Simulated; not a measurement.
# ZrO2 (P2_1/c): the host for defect calculations, part 2 of 3

Aim: the runs on the perfect crystal ZrO2 (P2_1/c) that a defect calculation needs first.

Plane-wave PAW DFT, r2SCAN; single point of the host's primitive cell on a dense mesh; PAW set soft_1 (the session's first sound run).

So far: Starting point; Primitive cell on a dense mesh; Self-consistent run.

### 4. Defect free supercell relaxed from its symmetric sites

This cell, the one that will hold the defects, is built from the relaxed host. Its coarser k-points can move the atoms a little, so it is relaxed from the symmetric sites, as the reference for the test of stability.

This step: plane-wave PAW DFT, r2SCAN; relaxation of the defect-free supercell from its symmetric sites; PAW set soft_1.

Contents of pristine.symmetric/input.yaml:

```yaml
crystal:
  lattice:
    - [10.304487121, 0.0, 0.0035283412]
    - [0.0, 10.4540370508, 0.0]
    - [-1.743541273, 0.0, 10.5148350525]
  atoms:
    - { symbol: Zr, position: [0.3619281495, 0.47894413, 0.3951201118] }
    - { symbol: Zr, position: [0.3619281495, 0.27105587, 0.1451201118] }
    - { symbol: Zr, position: [0.1380718505, 0.22894413, 0.3548798882] }
    - { symbol: Zr, position: [0.1380718505, 0.02105587, 0.1048798882] }
    - { symbol: O, position: [0.0346023952, 0.0831555384, 0.4220123948] }
    - { symbol: O, position: [0.0346023952, 0.1668444616, 0.1720123948] }
    - { symbol: O, position: [0.2751984206, 0.1286860186, 0.0110465525] }
    - { symbol: O, position: [0.2248015794, 0.3786860186, 0.2389534475] }
    - { symbol: O, position: [0.2751984206, 0.1213139814, 0.2610465525] }
    - { symbol: O, position: [0.2248015794, 0.3713139814, 0.4889534475] }
    - { symbol: O, position: [0.4653976048, 0.3331555384, 0.3279876052] }
    - { symbol: O, position: [0.4653976048, 0.4168444616, 0.0779876052] }
    - { symbol: Zr, position: [0.3619281495, 0.47894413, 0.8951201118] }
    - { symbol: Zr, position: [0.3619281495, 0.27105587, 0.6451201119] }
    - { symbol: Zr, position: [0.1380718505, 0.22894413, 0.8548798881] }
    - { symbol: Zr, position: [0.1380718505, 0.02105587, 0.6048798882] }
    - { symbol: O, position: [0.0346023952, 0.0831555384, 0.9220123948] }
    - { symbol: O, position: [0.0346023952, 0.1668444616, 0.6720123948] }
    - { symbol: O, position: [0.2751984206, 0.1286860186, 0.5110465525] }
    - { symbol: O, position: [0.2248015794, 0.3786860186, 0.7389534475] }
    - { symbol: O, position: [0.2751984206, 0.1213139814, 0.7610465525] }
    - { symbol: O, position: [0.2248015794, 0.3713139814, 0.9889534475] }
    - { symbol: O, position: [0.4653976048, 0.3331555384, 0.8279876052] }
    - { symbol: O, position: [0.4653976048, 0.4168444616, 0.5779876052] }
    - { symbol: Zr, position: [0.3619281495, 0.97894413, 0.3951201118] }
    - { symbol: Zr, position: [0.3619281495, 0.77105587, 0.1451201118] }
    - { symbol: Zr, position: [0.1380718505, 0.72894413, 0.3548798882] }
    - { symbol: Zr, position: [0.1380718505, 0.52105587, 0.1048798882] }
    - { symbol: O, position: [0.0346023952, 0.5831555384, 0.4220123948] }
    - { symbol: O, position: [0.0346023952, 0.6668444616, 0.1720123948] }
[... 60 atom lines left out ...]
    - { symbol: O, position: [0.7751984206, 0.6286860186, 0.5110465525] }
    - { symbol: O, position: [0.7248015794, 0.8786860186, 0.7389534475] }
    - { symbol: O, position: [0.7751984206, 0.6213139814, 0.7610465525] }
    - { symbol: O, position: [0.7248015794, 0.8713139814, 0.9889534475] }
    - { symbol: O, position: [0.9653976048, 0.8331555384, 0.8279876052] }
    - { symbol: O, position: [0.9653976048, 0.9168444616, 0.5779876052] }
basis:
  ecutwfc: 500
  xc_grid: 2
hamiltonian:
  xc: r2scan
  pseudopotentials: { kind: paw, paw: { folder: soft_1 } }
kpoints:
  mp_grid: { grid: [1, 1, 1], shift: [0.25, 0.25, 0.25] }
scf:
  occupations: { method: fermi_dirac, width: 0.01 }
  max_iter: 80
output:
  forces: true
relax:
  f_tol: 0.01
  max_steps: 60
  escape_saddle: false
checkpoint:
  write: "../pristine.symmetric.run"
  compress: false
  write_wavefunctions: false
  write_every: 100000
```

Run with:

```sh
$ dft run input.yaml --threads 8 --pin off --max-ram 15073MiB --backend cpu --events-out ev --progress --plain --runs-dir out
```

Numbers of over 12 decimals in the logs are rounded to 6 here.

Output:

```text
[... repeated set-up lines and file paths are left out, and long positions are rounded to six places ...]
[...]
Crystal: 96 atoms, lattice volume = 1132.759 Å³
Basis set: ecut = 500 eV, 28759 PW (Γ), exchange–correlation on 160×160×160 points (8 copies of the dense FFT grid, shifted against one another)
Bands: 480, of which v1, the nominal top of the filled ones, is band 384 counted from 1 (383 counted from 0)
Symmetry: 16 space group operations
k-points: 1
[...]
SCF iter   1: F=—  HF=-170820.061809 eV  |F-HF|=—  |Δ(HF+E_count)|=         —  Δρ=6.21e-2  dr2=4.42e1  dr2_τ=8.52e0  ethr=3.10e-3  ⟨swp⟩=6.0  Hψ=1569  notcnv=0  defer=67
[...]
SCF iter   9: F=-170824.277697 eV  HF=-170824.277697 eV  |F-HF|=6.14e-8  |Δ(HF+E_count)|=   1.15e-6  Δρ=3.78e-6  dr2=1.46e-7  dr2_τ=1.31e-8  ethr=3.26e-10  ⟨swp⟩=4.0  Hψ=1258  notcnv=0
SCF 1 converged in 9 iterations: F = -170824.277697 eV  dr2 = 1.46e-7
[...]
relax step   1: F+E_penalty+E_count = -170824.27769685 eV  Δ(F+E_penalty+E_count) = +0.000e0 eV  max|allowed force component| = 7.003e-3 eV/Å  Δτ_max = 0.0000 Å  (9 SCF iters, dr2 threshold 2.50e-6 eV, accepted)
[...]
iter 1 solved again at ethr=1.92e-11 eV; its pass at ethr=3.10e-3 eV (dr2=1.48e-7 eV) is discarded
[...]
SCF iter   2: F=-170824.277697 eV  HF=-170824.277697 eV  |F-HF|=9.60e-9  |Δ(HF+E_count)|=   7.92e-9  Δρ=1.42e-6  dr2=2.19e-8  dr2_τ=4.40e-9  ethr=1.30e-11  ⟨swp⟩=2.0  Hψ=1474  notcnv=0
SCF 2 converged in 2 iterations: F = -170824.277697 eV  dr2 = 2.19e-8
relax step   2: F+E_penalty+E_count = -170824.27769691 eV  Δ(F+E_penalty+E_count) = -6.438e-8 eV  max|allowed force component| = 7.016e-3 eV/Å  Δτ_max = 0.0000 Å  (2 SCF iters, accepted)
[...]
SCF iter   2: F=-170824.277697 eV  HF=-170824.277697 eV  |F-HF|=4.54e-9  |Δ(HF+E_count)|=   7.10e-9  Δρ=8.53e-7  dr2=9.45e-9  dr2_τ=3.68e-10  ethr=2.84e-12  ⟨swp⟩=3.0  Hψ=959  notcnv=0
SCF 3 converged in 2 iterations: F = -170824.277697 eV  dr2 = 9.45e-9
SCF converged after 2 iterations
Free energy (F): -170824.277697 eV
[...]
Internal energy: -170824.277697 eV  (E = F + TS)
E sigma→0 (E₀):  -170824.277697 eV
Fermi energy:    12.112229 eV
[...]
--- Forces (eV/Å), atoms counted from 1 ---
  atom   1  Zr     0.00163038    -0.00408231    -0.00033844
  atom   2  Zr     0.00495703     0.00137540    -0.00666647
  atom   3  Zr    -0.00495703    -0.00137540     0.00666647
  atom   4  Zr    -0.00163038     0.00408231     0.00033844
  atom   5  O      0.00495610     0.00069931    -0.00174648
  atom   6  O     -0.00167867    -0.00701784     0.00077003
  atom   7  O     -0.00103414     0.00387974    -0.00305220
  atom   8  O      0.00151261    -0.00022847    -0.00575453
  atom   9  O     -0.00151261     0.00022847     0.00575453
  atom  10  O      0.00103414    -0.00387974     0.00305220
  atom  11  O      0.00167867     0.00701784    -0.00077003
  atom  12  O     -0.00495610    -0.00069931     0.00174648
  atom  13  Zr     0.00163038    -0.00408231    -0.00033844
  atom  14  Zr     0.00495703     0.00137540    -0.00666647
  atom  15  Zr    -0.00495703    -0.00137540     0.00666647
  atom  16  Zr    -0.00163038     0.00408231     0.00033844
  atom  17  O      0.00495610     0.00069931    -0.00174648
  atom  18  O     -0.00167867    -0.00701784     0.00077003
  atom  19  O     -0.00103414     0.00387974    -0.00305220
  atom  20  O      0.00151261    -0.00022847    -0.00575453
  atom  21  O     -0.00151261     0.00022847     0.00575453
  atom  22  O      0.00103414    -0.00387974     0.00305220
  atom  23  O      0.00167867     0.00701784    -0.00077003
  atom  24  O     -0.00495610    -0.00069931     0.00174648
  atom  25  Zr     0.00163038    -0.00408231    -0.00033844
  atom  26  Zr     0.00495703     0.00137540    -0.00666647
  atom  27  Zr    -0.00495703    -0.00137540     0.00666647
  atom  28  Zr    -0.00163038     0.00408231     0.00033844
  atom  29  O      0.00495610     0.00069931    -0.00174648
  atom  30  O     -0.00167867    -0.00701784     0.00077003
  atom  31  O     -0.00103414     0.00387974    -0.00305220
  atom  32  O      0.00151261    -0.00022847    -0.00575453
  atom  33  O     -0.00151261     0.00022847     0.00575453
  atom  34  O      0.00103414    -0.00387974     0.00305220
  atom  35  O      0.00167867     0.00701784    -0.00077003
  atom  36  O     -0.00495610    -0.00069931     0.00174648
  atom  37  Zr     0.00163038    -0.00408231    -0.00033844
  atom  38  Zr     0.00495703     0.00137540    -0.00666647
  atom  39  Zr    -0.00495703    -0.00137540     0.00666647
  atom  40  Zr    -0.00163038     0.00408231     0.00033844
[...]
atom  85  Zr     0.00163038    -0.00408231    -0.00033844
  atom  86  Zr     0.00495703     0.00137540    -0.00666647
  atom  87  Zr    -0.00495703    -0.00137540     0.00666647
  atom  88  Zr    -0.00163038     0.00408231     0.00033844
  atom  89  O      0.00495610     0.00069931    -0.00174648
  atom  90  O     -0.00167867    -0.00701784     0.00077003
  atom  91  O     -0.00103414     0.00387974    -0.00305220
  atom  92  O      0.00151261    -0.00022847    -0.00575453
  atom  93  O     -0.00151261     0.00022847     0.00575453
  atom  94  O      0.00103414    -0.00387974     0.00305220
  atom  95  O      0.00167867     0.00701784    -0.00077003
  atom  96  O     -0.00495610    -0.00069931     0.00174648
  max |Σ_I F_I| component: 2.06e-17 eV/Å
--- Relaxed structure (2 steps of the walk, 2 accepted, 0 SCFs on fresh bases) ---
  F+E_penalty+E_count = -170824.27769691 eV   max|allowed force component| = 7.016e-3 eV/Å
  atoms:
    - { symbol: Zr, position: [0.3619281495, 0.47894413, 0.395120] }
    - { symbol: Zr, position: [0.3619281495, 0.27105587, 0.145120] }
    - { symbol: Zr, position: [0.1380718505, 0.22894413, 0.354880] }
    - { symbol: Zr, position: [0.138072, 0.02105587, 0.104880] }
    - { symbol: O, position: [0.0346023952, 0.0831555384, 0.4220123948] }
    - { symbol: O, position: [0.0346023952, 0.1668444616, 0.172012] }
    - { symbol: O, position: [0.2751984206, 0.1286860186, 0.0110465525] }
    - { symbol: O, position: [0.2248015794, 0.3786860186, 0.2389534475] }
    - { symbol: O, position: [0.2751984206, 0.1213139814, 0.261047] }
    - { symbol: O, position: [0.224802, 0.3713139814, 0.4889534475] }
    - { symbol: O, position: [0.4653976048, 0.3331555384, 0.3279876052] }
    - { symbol: O, position: [0.465398, 0.416844, 0.077988] }
    - { symbol: Zr, position: [0.3619281495, 0.47894413, 0.895120] }
    - { symbol: Zr, position: [0.3619281495, 0.27105587, 0.645120] }
    - { symbol: Zr, position: [0.1380718505, 0.22894413, 0.854880] }
    - { symbol: Zr, position: [0.1380718505, 0.02105587, 0.604880] }
    - { symbol: O, position: [0.034602, 0.0831555384, 0.9220123948] }
    - { symbol: O, position: [0.034602, 0.1668444616, 0.6720123948] }
    - { symbol: O, position: [0.2751984206, 0.1286860186, 0.5110465525] }
    - { symbol: O, position: [0.224802, 0.3786860186, 0.7389534475] }
    - { symbol: O, position: [0.2751984206, 0.1213139814, 0.761047] }
    - { symbol: O, position: [0.2248015794, 0.3713139814, 0.9889534475] }
    - { symbol: O, position: [0.465398, 0.3331555384, 0.827988] }
    - { symbol: O, position: [0.465398, 0.416844, 0.5779876052] }
    - { symbol: Zr, position: [0.3619281495, 0.978944, 0.395120] }
    - { symbol: Zr, position: [0.3619281495, 0.771056, 0.145120] }
    - { symbol: Zr, position: [0.1380718505, 0.72894413, 0.354880] }
    - { symbol: Zr, position: [0.138072, 0.52105587, 0.104880] }
    - { symbol: O, position: [0.0346023952, 0.5831555384, 0.4220123948] }
    - { symbol: O, position: [0.0346023952, 0.666844, 0.172012] }
    - { symbol: O, position: [0.2751984206, 0.6286860186, 0.0110465525] }
    - { symbol: O, position: [0.2248015794, 0.8786860186, 0.2389534475] }
    - { symbol: O, position: [0.2751984206, 0.6213139814, 0.261047] }
    - { symbol: O, position: [0.224802, 0.8713139814, 0.4889534475] }
    - { symbol: O, position: [0.4653976048, 0.8331555384, 0.3279876052] }
    - { symbol: O, position: [0.465398, 0.9168444616, 0.077988] }
    - { symbol: Zr, position: [0.3619281495, 0.978944, 0.895120] }
    - { symbol: Zr, position: [0.3619281495, 0.771056, 0.645120] }
    - { symbol: Zr, position: [0.1380718505, 0.72894413, 0.854880] }
    - { symbol: Zr, position: [0.1380718505, 0.52105587, 0.604880] }
    - { symbol: O, position: [0.034602, 0.5831555384, 0.9220123948] }
    - { symbol: O, position: [0.034602, 0.666844, 0.6720123948] }
    - { symbol: O, position: [0.2751984206, 0.6286860186, 0.5110465525] }
    - { symbol: O, position: [0.224802, 0.8786860186, 0.7389534475] }
    - { symbol: O, position: [0.2751984206, 0.6213139814, 0.761047] }
    - { symbol: O, position: [0.2248015794, 0.8713139814, 0.9889534475] }
    - { symbol: O, position: [0.465398, 0.8331555384, 0.827988] }
    - { symbol: O, position: [0.465398, 0.9168444616, 0.5779876052] }
    - { symbol: Zr, position: [0.8619281495, 0.47894413, 0.395120] }
    - { symbol: Zr, position: [0.861928, 0.27105587, 0.145120] }
    - { symbol: Zr, position: [0.6380718505, 0.22894413, 0.354880] }
    - { symbol: Zr, position: [0.6380718505, 0.02105587, 0.104880] }
    - { symbol: O, position: [0.534602, 0.0831555384, 0.422012] }
    - { symbol: O, position: [0.534602, 0.1668444616, 0.172012] }
    - { symbol: O, position: [0.7751984206, 0.1286860186, 0.011047] }
    - { symbol: O, position: [0.724802, 0.3786860186, 0.2389534475] }
    - { symbol: O, position: [0.775198, 0.1213139814, 0.2610465525] }
    - { symbol: O, position: [0.7248015794, 0.3713139814, 0.488953] }
    - { symbol: O, position: [0.965398, 0.3331555384, 0.3279876052] }
    - { symbol: O, position: [0.9653976048, 0.416844, 0.0779876052] }
    - { symbol: Zr, position: [0.8619281495, 0.47894413, 0.895120] }
    - { symbol: Zr, position: [0.8619281495, 0.27105587, 0.645120] }
    - { symbol: Zr, position: [0.6380718505, 0.22894413, 0.854880] }
    - { symbol: Zr, position: [0.6380718505, 0.02105587, 0.604880] }
[...]
- { symbol: Zr, position: [0.8619281495, 0.978944, 0.395120] }
    - { symbol: Zr, position: [0.861928, 0.771056, 0.145120] }
    - { symbol: Zr, position: [0.6380718505, 0.72894413, 0.354880] }
    - { symbol: Zr, position: [0.6380718505, 0.52105587, 0.104880] }
[...]
- { symbol: O, position: [0.775198, 0.6213139814, 0.2610465525] }
    - { symbol: O, position: [0.7248015794, 0.8713139814, 0.488953] }
    - { symbol: O, position: [0.965398, 0.8331555384, 0.3279876052] }
    - { symbol: O, position: [0.9653976048, 0.9168444616, 0.0779876052] }
    - { symbol: Zr, position: [0.8619281495, 0.978944, 0.895120] }
    - { symbol: Zr, position: [0.8619281495, 0.771056, 0.645120] }
    - { symbol: Zr, position: [0.6380718505, 0.72894413, 0.854880] }
    - { symbol: Zr, position: [0.6380718505, 0.52105587, 0.604880] }
    - { symbol: O, position: [0.5346023952, 0.5831555384, 0.922012] }
    - { symbol: O, position: [0.534602, 0.666844, 0.672012] }
    - { symbol: O, position: [0.7751984206, 0.6286860186, 0.511047] }
    - { symbol: O, position: [0.7248015794, 0.8786860186, 0.738953] }
    - { symbol: O, position: [0.7751984206, 0.6213139814, 0.7610465525] }
    - { symbol: O, position: [0.7248015794, 0.8713139814, 0.988953] }
    - { symbol: O, position: [0.9653976048, 0.8331555384, 0.8279876052] }
    - { symbol: O, position: [0.965398, 0.9168444616, 0.577988] }
```

It took 32 s on 8 threads of Arm Neoverse V1, shared host; peak memory 3.7 GiB; 3.6 min of CPU time.

No atom moved by 0.005 Å in the relaxation.

[end of part 2 of 3]

[Logs are printed without paths, hosts, clocks, repeated set-up lines and the standing remarks that a program may print on its own settings, such as how far it seeks lower states.]

[Hosts, paths, dates, database ids (printed as entryN), source tags and the programs' standing remarks are cut or masked in the printed files.]

[Runs of the host that timed out are not shown.]

[For some hosts the program warned that the k-mesh of the response run may be too coarse for force constants and the static dielectric constant; such warnings are not always shown.]
